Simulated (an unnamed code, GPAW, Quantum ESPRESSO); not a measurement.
# Ba2BiSb2: valence-band photoemission, part 5 of 8

Aim: the valence spectrum of Ba2BiSb2 from He I to hard X-rays, and which orbitals make each feature.

unnamed code, Quantum ESPRESSO 7.5 and GPAW 26.7.0; DFT, PBE, plane-wave PAW, default files, scalar-relativistic (the session's first sound run).

So far. Step 2 (Self-consistent run, DOS and bands): At the Fermi level the DOS is 2.31 states/eV a cell. Step 4 (The same cell in Quantum ESPRESSO): The run ends at a pressure of 0.90 GPa, with forces up to 0.061 eV/Å.

## (6) Projected DOS and spectra

Level of this step: DFT, PBE, plane waves, ultrasoft GBRV pseudopotentials, scalar-relativistic (Quantum ESPRESSO).

projwfc.x splits the states by atom and shell, which the spectra need, since each shell has its own cross section.

Input file projwfc.in:

```
&projwfc
  prefix = 'pes'
  outdir = './tmp'
  filpdos = 'pes'
  ngauss = 0
  degauss = 0.00735
  DeltaE = 0.05
  Emin = -26.73
  Emax = 21.27
/
```

Started as:

```sh
$ OMP_NUM_THREADS=1 mpirun -n 4 projwfc.x -nk 4 -in projwfc.in > projwfc.out
```

Log:

```text
[banner, memory and clock lines left out]
Program PROJWFC v.7.5 starts

          URL

     ./tmp/pes.save/

     IMPORTANT: XC functional enforced from input :
     Exchange-correlation= PBE
                           (   1   4   3   4   0   0   0)
     Any further DFT definition will be discarded
     Please, verify this is what you really want

     G-vector sticks info

     Check: negative core charge=   -0.000004

     negative rho (up, down):  2.185E-01 0.000E+00

     Gaussian broadening (read from input): ngauss,degauss=   0    0.007350

     Calling projwave ....

  Problem Sizes
  natomwfc =           53
  nbnd     =           47
  nkstot   =          280
  npwx     =         5299
  nkb      =          104

     Atomic states used for projection
     (read from pseudopotential files):

     state #   1: atom   1 (Bi ), wfc  1 (l=2 m= 1)
     state #   2: atom   1 (Bi ), wfc  1 (l=2 m= 2)
     state #   3: atom   1 (Bi ), wfc  1 (l=2 m= 3)
     state #   4: atom   1 (Bi ), wfc  1 (l=2 m= 4)
     state #   5: atom   1 (Bi ), wfc  1 (l=2 m= 5)
     state #   6: atom   1 (Bi ), wfc  2 (l=0 m= 1)
     state #   7: atom   1 (Bi ), wfc  3 (l=1 m= 1)
     state #   8: atom   1 (Bi ), wfc  3 (l=1 m= 2)
     state #   9: atom   1 (Bi ), wfc  3 (l=1 m= 3)
     state #  10: atom   2 (Ba ), wfc  1 (l=0 m= 1)
     state #  11: atom   2 (Ba ), wfc  2 (l=1 m= 1)
     state #  12: atom   2 (Ba ), wfc  2 (l=1 m= 2)
     state #  13: atom   2 (Ba ), wfc  2 (l=1 m= 3)
     state #  14: atom   2 (Ba ), wfc  3 (l=2 m= 1)
     state #  15: atom   2 (Ba ), wfc  3 (l=2 m= 2)
     state #  16: atom   2 (Ba ), wfc  3 (l=2 m= 3)
     state #  17: atom   2 (Ba ), wfc  3 (l=2 m= 4)
     state #  18: atom   2 (Ba ), wfc  3 (l=2 m= 5)
     state #  19: atom   2 (Ba ), wfc  4 (l=0 m= 1)
     state #  20: atom   2 (Ba ), wfc  5 (l=1 m= 1)
     state #  21: atom   2 (Ba ), wfc  5 (l=1 m= 2)
     state #  22: atom   2 (Ba ), wfc  5 (l=1 m= 3)
     state #  23: atom   3 (Ba ), wfc  1 (l=0 m= 1)
     state #  24: atom   3 (Ba ), wfc  2 (l=1 m= 1)
     state #  25: atom   3 (Ba ), wfc  2 (l=1 m= 2)
     state #  26: atom   3 (Ba ), wfc  2 (l=1 m= 3)
     state #  27: atom   3 (Ba ), wfc  3 (l=2 m= 1)
     state #  28: atom   3 (Ba ), wfc  3 (l=2 m= 2)
     state #  29: atom   3 (Ba ), wfc  3 (l=2 m= 3)
     state #  30: atom   3 (Ba ), wfc  3 (l=2 m= 4)
     state #  31: atom   3 (Ba ), wfc  3 (l=2 m= 5)
     state #  32: atom   3 (Ba ), wfc  4 (l=0 m= 1)
     state #  33: atom   3 (Ba ), wfc  5 (l=1 m= 1)
     state #  34: atom   3 (Ba ), wfc  5 (l=1 m= 2)
     state #  35: atom   3 (Ba ), wfc  5 (l=1 m= 3)
     state #  36: atom   4 (Sb ), wfc  1 (l=2 m= 1)
     state #  37: atom   4 (Sb ), wfc  1 (l=2 m= 2)
     state #  38: atom   4 (Sb ), wfc  1 (l=2 m= 3)
     state #  39: atom   4 (Sb ), wfc  1 (l=2 m= 4)
     state #  40: atom   4 (Sb ), wfc  1 (l=2 m= 5)
     state #  41: atom   4 (Sb ), wfc  2 (l=0 m= 1)
     state #  42: atom   4 (Sb ), wfc  3 (l=1 m= 1)
     state #  43: atom   4 (Sb ), wfc  3 (l=1 m= 2)
     state #  44: atom   4 (Sb ), wfc  3 (l=1 m= 3)
     state #  45: atom   5 (Sb ), wfc  1 (l=2 m= 1)
     state #  46: atom   5 (Sb ), wfc  1 (l=2 m= 2)
     state #  47: atom   5 (Sb ), wfc  1 (l=2 m= 3)
     state #  48: atom   5 (Sb ), wfc  1 (l=2 m= 4)
     state #  49: atom   5 (Sb ), wfc  1 (l=2 m= 5)
     state #  50: atom   5 (Sb ), wfc  2 (l=0 m= 1)
     state #  51: atom   5 (Sb ), wfc  3 (l=1 m= 1)
     state #  52: atom   5 (Sb ), wfc  3 (l=1 m= 2)
     state #  53: atom   5 (Sb ), wfc  3 (l=1 m= 3)

 k =   0.0000000000  0.0000000000  0.0000000000
==== e(   1) =   -19.22151 eV ====
     psi = 0.453*[#  39]+0.453*[#  48]+0.047*[#  36]+0.047*[#  45]
    |psi|^2 = 1.000
==== e(   2) =   -19.18527 eV ====
     psi = 0.500*[#  40]+0.500*[#  49]
    |psi|^2 = 1.000
==== e(   3) =   -19.15890 eV ====
     psi = 0.500*[#  40]+0.500*[#  49]
    |psi|^2 = 1.000
==== e(   4) =   -19.14252 eV ====
     psi = 0.485*[#  39]+0.485*[#  48]+0.014*[#  36]+0.014*[#  45]
    |psi|^2 = 1.000
==== e(   5) =   -19.12557 eV ====
     psi = 0.493*[#  38]+0.493*[#  47]+0.007*[#  10]+0.007*[#  23]
    |psi|^2 = 1.000
==== e(   6) =   -19.09172 eV ====
     psi = 0.500*[#  38]+0.500*[#  47]
    |psi|^2 = 1.000
==== e(   7) =   -19.03676 eV ====
     psi = 0.500*[#  37]+0.500*[#  46]
    |psi|^2 = 1.000
==== e(   8) =   -19.03374 eV ====
     psi = 0.500*[#  37]+0.500*[#  46]
    |psi|^2 = 1.000
==== e(   9) =   -19.02445 eV ====
     psi = 0.452*[#  36]+0.452*[#  45]+0.047*[#  39]+0.047*[#  48]
    |psi|^2 = 1.000
==== e(  10) =   -19.01473 eV ====
     psi = 0.485*[#  36]+0.485*[#  45]+0.014*[#  39]+0.014*[#  48]
    |psi|^2 = 1.000
==== e(  11) =   -18.61483 eV ====
     psi = 0.486*[#  10]+0.486*[#  23]+0.012*[#  19]+0.012*[#  32]
    |psi|^2 = 1.000
==== e(  12) =   -18.57341 eV ====
     psi = 0.471*[#  10]+0.471*[#  23]+0.014*[#  19]+0.014*[#  32]+0.007*[#  38]
          +0.007*[#  47]+0.005*[#  17]+0.005*[#  30]+0.003*[#   7]
    |psi|^2 = 1.000
==== e(  13) =   -13.32958 eV ====
     psi = 0.997*[#   4]+0.002*[#   1]
    |psi|^2 = 1.000
==== e(  14) =   -13.32423 eV ====
     psi = 0.998*[#   5]
    |psi|^2 = 1.000
==== e(  15) =   -13.18746 eV ====
     psi = 0.998*[#   2]
    |psi|^2 = 1.000
==== e(  16) =   -13.18267 eV ====
     psi = 0.999*[#   3]
    |psi|^2 = 1.000
[...]
psi = 0.997*[#   1]+0.002*[#   4]
[...]
psi = 0.466*[#  11]+0.466*[#  24]+0.020*[#   6]+0.016*[#  44]+0.016*[#  53]
          +0.006*[#  20]+0.006*[#  33]
[...]
psi = 0.475*[#  13]+0.475*[#  26]+0.014*[#  22]+0.014*[#  35]+0.010*[#  42]
          +0.010*[#  51]+0.001*[#  16]+0.001*[#  29]
[...]
psi = 0.477*[#  11]+0.477*[#  24]+0.012*[#   7]+0.011*[#  42]+0.011*[#  51]
          +0.003*[#  20]+0.003*[#  33]+0.002*[#  14]+0.002*[#  27]
[...]
psi = 0.479*[#  12]+0.479*[#  25]+0.020*[#  21]+0.020*[#  34]
[...]
psi = 0.469*[#  12]+0.469*[#  25]+0.025*[#  21]+0.025*[#  34]+0.004*[#   8]
          +0.003*[#  43]+0.003*[#  52]
[...]
psi = 0.475*[#  13]+0.475*[#  26]+0.020*[#  22]+0.020*[#  35]+0.002*[#  16]
          +0.002*[#  29]+0.002*[#  44]+0.002*[#  53]
[...]
psi = 0.472*[#   6]+0.142*[#  19]+0.142*[#  32]+0.087*[#  41]+0.087*[#  50]
          +0.011*[#  14]+0.011*[#  27]+0.010*[#  20]+0.010*[#  33]+0.007*[#  11]
          +0.007*[#  24]+0.004*[#  10]+0.004*[#  23]+0.001*[#  44]+0.001*[#  53]

[...]
psi = 0.280*[#   6]+0.240*[#  41]+0.240*[#  50]+0.041*[#  20]+0.041*[#  33]
[...]
psi = 0.499*[#  40]+0.499*[#  49]
[...]
psi = 0.485*[#  39]+0.485*[#  48]+0.015*[#  36]+0.015*[#  45]
[...]
psi = 0.494*[#  38]+0.494*[#  47]+0.005*[#  10]+0.005*[#  23]
[...]
psi = 0.998*[#   5]
[...]
psi = 0.998*[#   2]
[...]
psi = 0.999*[#   3]
[...]
+0.001*[#  50]
[...]
+0.002*[#  18]+0.002*[#  31]+0.001*[#  19]+0.001*[#  32]
[...]
+0.004*[#  30]+0.001*[#  20]+0.001*[#  33]
[...]
+0.001*[#  43]+0.001*[#  52]+0.001*[#  16]+0.001*[#  29]
[...]
+0.002*[#  15]+0.002*[#  28]+0.001*[#   8]
[...]
+0.001*[#  41]+0.001*[#  50]
[...]
+0.003*[#  21]+0.003*[#  34]
[...]
+0.002*[#  11]+0.002*[#  24]
[...]
+0.002*[#   7]+0.002*[#  10]+0.002*[#  23]+0.001*[#   2]
[...]
+0.002*[#  10]+0.002*[#  23]+0.001*[#  15]+0.001*[#  28]
[...]
+0.003*[#  20]+0.003*[#  33]+0.002*[#  10]+0.002*[#  23]
[...]
k =   0.3493683479  0.2182518312  0.0000000000
[...]
+0.002*[#  20]+0.002*[#  33]+0.001*[#  18]+0.001*[#  31]
[...]
psi = 0.998*[#   5]
[...]
psi = 0.998*[#   2]
[...]
psi = 0.999*[#   3]
[...]
+0.002*[#  14]+0.002*[#  22]+0.002*[#  27]+0.002*[#  35]
[...]
k =   0.4658244639  0.2910024415  0.0000000000
[...]
psi = 0.998*[#   5]
[...]
psi = 0.998*[#   2]
[...]
psi = 0.999*[#   3]
[...]
k =   0.5822805798  0.3637530519  0.0000000000
[...]
psi = 0.998*[#   5]
[...]
k =  -0.6987366958 -0.4365036623  0.0000000000
[...]
k =   0.1164561160 -0.0000000000  0.0564941558
[...]
psi = 0.998*[#   2]
[...]
psi = 0.999*[#   3]
[...]
+0.010*[#  51]+0.001*[#  16]+0.001*[#  29]
[...]
+0.002*[#  29]+0.002*[#  44]+0.002*[#  53]
[...]
+0.002*[#   7]+0.001*[#  12]+0.001*[#  25]
[...]
+0.026*[#  27]+0.023*[#   7
[... cut ...]
[...]
+0.002*[#  34]+0.001*[#  18]+0.001*[#  31]
[...]
+0.001*[#   8]+0.001*[#  13]+0.001*[#  26]
[...]
k =  -1.0481050437 -0.0727506104 -0.0000000000
[...]
psi = 0.453*[#  36]+0.453*[#  45]+0.046*[#  39]+0.046*[#  48]
[...]
psi = 0.485*[#  36]+0.485*[#  45]+0.015*[#  39]+0.015*[#  48]
[...]
psi = 0.997*[#   4]+0.003*[#   1]
[...]
psi = 0.998*[#   5]
[...]
psi = 0.998*[#   2]
[...]
psi = 0.999*[#   3]
[...]
psi = 0.996*[#   1]+0.003*[#   4]
[...]
+0.001*[#  21]+0.001*[#  34]
[...]
+0.001*[#  14]+0.001*[#  27]
[...]
+0.002*[#  43]+0.002*[#  52]
[...]
+0.002*[#  30]+0.002*[#  34]+0.001*[#  20]+0.001*[#  33]
[...]
+0.001*[#  30]+0.001*[#  22]+0.001*[#  35]
[...]
+0.003*[#  22]+0.003*[#  35]+0.001*[#  11]+0.001*[#  24]
[...]
+0.002*[#  35]+0.001*[#   8]
[...]
+0.053*[#  31]+0.019*[#   7]+0.006*[#  15]+0.006*[#  28]
[...]
+0.002*[#   6]+0.001*[#  11]+0.001*[#  24]
[...]
+0.005*[#  14]+0.005*[#  27]+0.002*[#  22]+0.002*[#  35]
[...]
+0.003*[#  20]+0.003*[#  33]+0.002*[#  18]+0.002*[#  31]
[...]
+0.002*[#  29]
[...]
+0.001*[#  10]+0.001*[#  23]
[...]
+0.003*[#  29]+0.003*[#  32]+0.001*[#  10]+0.001*[#  23]
[...]
+0.002*[#  32]+0.001*[#  15]+0.001*[#  28]
[...]
+0.002*[#  34]
[...]
+0.002*[#  18]+0.002*[#  31]+0.002*[#  11]+0.002*[#  24]
[...]
+0.002*[#  14]+0.002*[#  27]
[...]
+0.001*[#  15]+0.001*[#  28]
[...]
+0.001*[#  27]+0.001*[#  28]
[...]
k =  -0.9316489277 -0.0000000000 -0.0000000000
[...]
psi = 0.453*[#  39]+0.453*[#  48]+0.046*[#  36]+0.046*[#  45]
[...]
psi = 0.498*[#  40]+0.498*[#  49]+0.001*[#  10]+0.001*[#  23]
[...]
psi = 0.500*[#  40]+0.500*[#  49]
[...]
psi = 0.485*[#  39]+0.485*[#  48]+0.015*[#  36]+0.015*[#  45]
[...]
psi = 0.499*[#  38]+0.499*[#  47]
[...]
psi = 0.500*[#  38]+0.500*[#  47]
[...]
psi = 0.495*[#  37]+0.495*[#  46]+0.004*[#  10]+0.004*[#  23]
[...]
psi = 0.500*[#  37]+0.500*[#  46]
[...]
psi = 0.453*[#  36]+0.453*[#  45]+0.046*[#  39]+0.046*[#  48]
[...]
psi = 0.485*[#  36]+0.485*[#  45]+0.015*[#  39]+0.015*[#  48]
[...]
+0.001*[#  14]+0.001*[#  27]+0.001*[#  42]+0.001*[#  51]
[...]
psi = 0.998*[#   5]
[...]
psi = 0.996*[#   4]+0.003*[#   1]
[...]
psi = 0.998*[#   2]
[...]
psi = 0.999*[#   3]
[...]
psi = 0.996*[#   1]+0.003*[#   4]
    |psi|^2 = 1.000
==== e(  18) =    -4.17564 eV ====
     psi = 0.408*[#  11]+0.408*[#  24]+0.034*[#  12]+0.034*[#  25]+0.024*[#  20]
[...]
+0.003*[#  34]
    |psi|^2 = 1.000
==== e(  19) =    -4.01246 eV ====
     psi = 0.424*[#  12]+0.424*[#  25]+0.035*[#  11]+0.035*[#  24]+0.017*[#   6]
          +0.010*[#  21]+0.010*[#  34]+0.010*[#  17]+0.010*[#  30]+0.006*[#  43]
          +0.006*[#  52]+0.004*[#  44]+0.004*[#  53]+0.002*[#  41]+0.002*[#  50]

    |psi|^2 = 1.000
==== e(  20) =    -3.98729 eV ====
     psi = 0.473*[#  13]+0.473*[#  26]+0.010*[#  18]+0.010*[#  31]+0.008*[#  22]
          +0.008*[#  35]+0.004*[#  41]+0.004*[#  50]+0.003*[#  43]+0.003*[#  52]
          +0.003*[#   9]
    |psi|^2 = 1.000
==== e(  21) =    -3.87050 eV ====
     psi = 0.441*[#  12]+0.441*[#  25]+0.037*[#  11]+0.037*[#  24]+0.010*[#   7]
          +0.007*[#  19]+0.007*[#  32]+0.006*[#  42]+0.006*[#  51]+0.002*[#  14]
          +0.002*[#  27]
    |psi|^2 = 1.000
==== e(  22) =    -3.77874 eV ====
     psi = 0.432*[#  11]+0.432*[#  24]+0.039*[#  12]+0.039*[#  25]+0.026*[#  20]
          +0.026*[#  33]
    |psi|^2 = 0.999
==== e(  23) =    -3.76565 eV ====
     psi = 0.478*[#  13]+0.478*[#  26]+0.017*[#  22]+0.017*[#  35]+0.005*[#  18]
          +0.005*[#  31]
    |psi|^2 = 1.000
==== e(  24) =    -1.22066 eV ====
     psi = 0.603*[#   6]+0.077*[#  20]+0.077*[#  33]+0.037*[#  15]+0.037*[#  28]
          +0.030*[#  11]+0.030*[#  24]+0.023*[#  41]+0.023*[#  50]+0.013*[#  21]
          +0.013*[#  34]+0.005*[#  14]+0.005*[#  27]+0.004*[#  12]+0.004*[#  25]
          +0.003*[#  43]+0.003*[#  52]+0.003*[#  17]+0.003*[#  30]+0.001*[#  19]
          +0.001*[#  32]
    |psi|^2 = 0.999
==== e(  25) =     0.43105 eV ====
     psi = 0.244*[#  41]+0.244*[#  50]+0.095*[#   6]+0.084*[#  21]+0.084*[#  34]
          +0.036*[#  20]+0.036*[#  33]+0.028*[#  12]+0.028*[#  25]+0.015*[#   8]
          +0.014*[#  15]+0.014*[#  28]+0.013*[#  11]+0.013*[#  24]+0.011*[#
```

This step gave:

* share of occupied states in no projected shell: 0.0015 of the occupied states in the window
* DOS at the Fermi level: 2.429 states/eV/cell

Simulated valence spectra by photon energy, shown to 13 eV, since a deeper line would dwarf them at some energies; the 100 % can be that line's tail at the edge; this run's widths, added to any smearing of the DOS itself: Gaussian 0.15 eV, Lorentzian 0.1 eV. The intensity by binding energy, zero at the Fermi level; values in % of the maximum within 13 eV:

| binding energy (eV) | 21.2 eV | 60 eV | 1486.7 eV | 5414.7 eV | 8047.8 eV |
| --- | --- | --- | --- | --- | --- |
| -1.0 | 0.667 | 0.260 | 0.106 | 0.0947 | 0.0961 |
| -0.5 | 1.44 | 0.399 | 0.204 | 0.186 | 0.190 |
| 0.0 | 21.0 | 3.84 | 2.66 | 2.53 | 2.64 |
| 0.5 | 43.0 | 7.38 | 5.25 | 4.75 | 4.87 |
| 1.0 | 65.8 | 10.8 | 8.31 | 7.24 | 7.24 |
| 1.5 | 98.3 | 16.4 | 12.5 | 11.4 | 11.6 |
| 2.0 | 46.3 | 8.24 | 6.48 | 6.32 | 6.54 |
| 2.5 | 39.2 | 7.19 | 5.44 | 5.46 | 5.72 |
| 3.0 | 43.5 | 7.86 | 5.98 | 6.07 | 6.36 |
| 3.5 | 31.4 | 5.69 | 4.26 | 4.35 | 4.56 |
| 4.0 | 8.97 | 1.77 | 1.26 | 1.26 | 1.31 |
| 4.5 | 0.990 | 0.418 | 0.182 | 0.176 | 0.183 |
| 5.0 | 0.509 | 0.351 | 0.124 | 0.119 | 0.124 |
| 5.5 | 0.355 | 0.343 | 0.113 | 0.110 | 0.116 |
| 6.0 | 0.290 | 0.358 | 0.120 | 0.121 | 0.130 |
| 6.5 | 0.291 | 0.400 | 0.154 | 0.165 | 0.183 |
| 7.0 | 0.563 | 0.623 | 0.391 | 0.474 | 0.552 |
| 7.5 | 4.64 | 3.34 | 3.37 | 4.36 | 5.19 |
| 8.0 | 14.1 | 8.92 | 8.70 | 10.8 | 12.7 |
| 8.5 | 2.19 | 1.61 | 1.40 | 1.74 | 2.05 |
| 9.0 | 13.9 | 8.62 | 8.49 | 10.5 | 12.4 |
| 9.5 | 1.36 | 1.23 | 0.916 | 1.11 | 1.29 |
| 10.0 | 1.11 | 0.825 | 0.577 | 0.747 | 0.890 |
| 10.5 | 19.2 | 4.61 | 6.84 | 10.4 | 13.1 |
| 11.0 | 3.49 | 1.74 | 1.89 | 2.71 | 3.33 |
| 11.5 | - | 1.03 | 0.615 | 0.654 | 0.695 |
| 12.0 | - | 1.50 | 1.03 | 1.03 | 1.04 |
| 12.5 | - | 3.79 | 3.28 | 3.28 | 3.28 |

Spectra as before, but with a recipe of its own (widths, and in some runs the light), which changes peak heights and what is resolved: Gaussian 0.15 eV, Lorentzian 0.1 eV plus 0 times the binding energy, unpolarised light, analyser at 60°, Fermi edge at 300 K; some photon energies differ too.

(Part 5 of 8 ends here.)

[Logs are printed without paths, hosts, clocks, repeated set-up lines and the standing remarks that a program may print on its own settings, such as how far it seeks lower states.]

[Hosts, paths, dates, database ids (printed as entryN), source tags and the programs' standing remarks are cut or masked in the printed files.]

[Maps of the electrostatic potential energy from the unnamed code leave out the sawtooth potential of an applied field or a dipole correction, so their vacuum need not be flat; work functions include it.]

[Peak lists hold at most the 14 tallest peaks of each spectrum; further lines can be left out.]
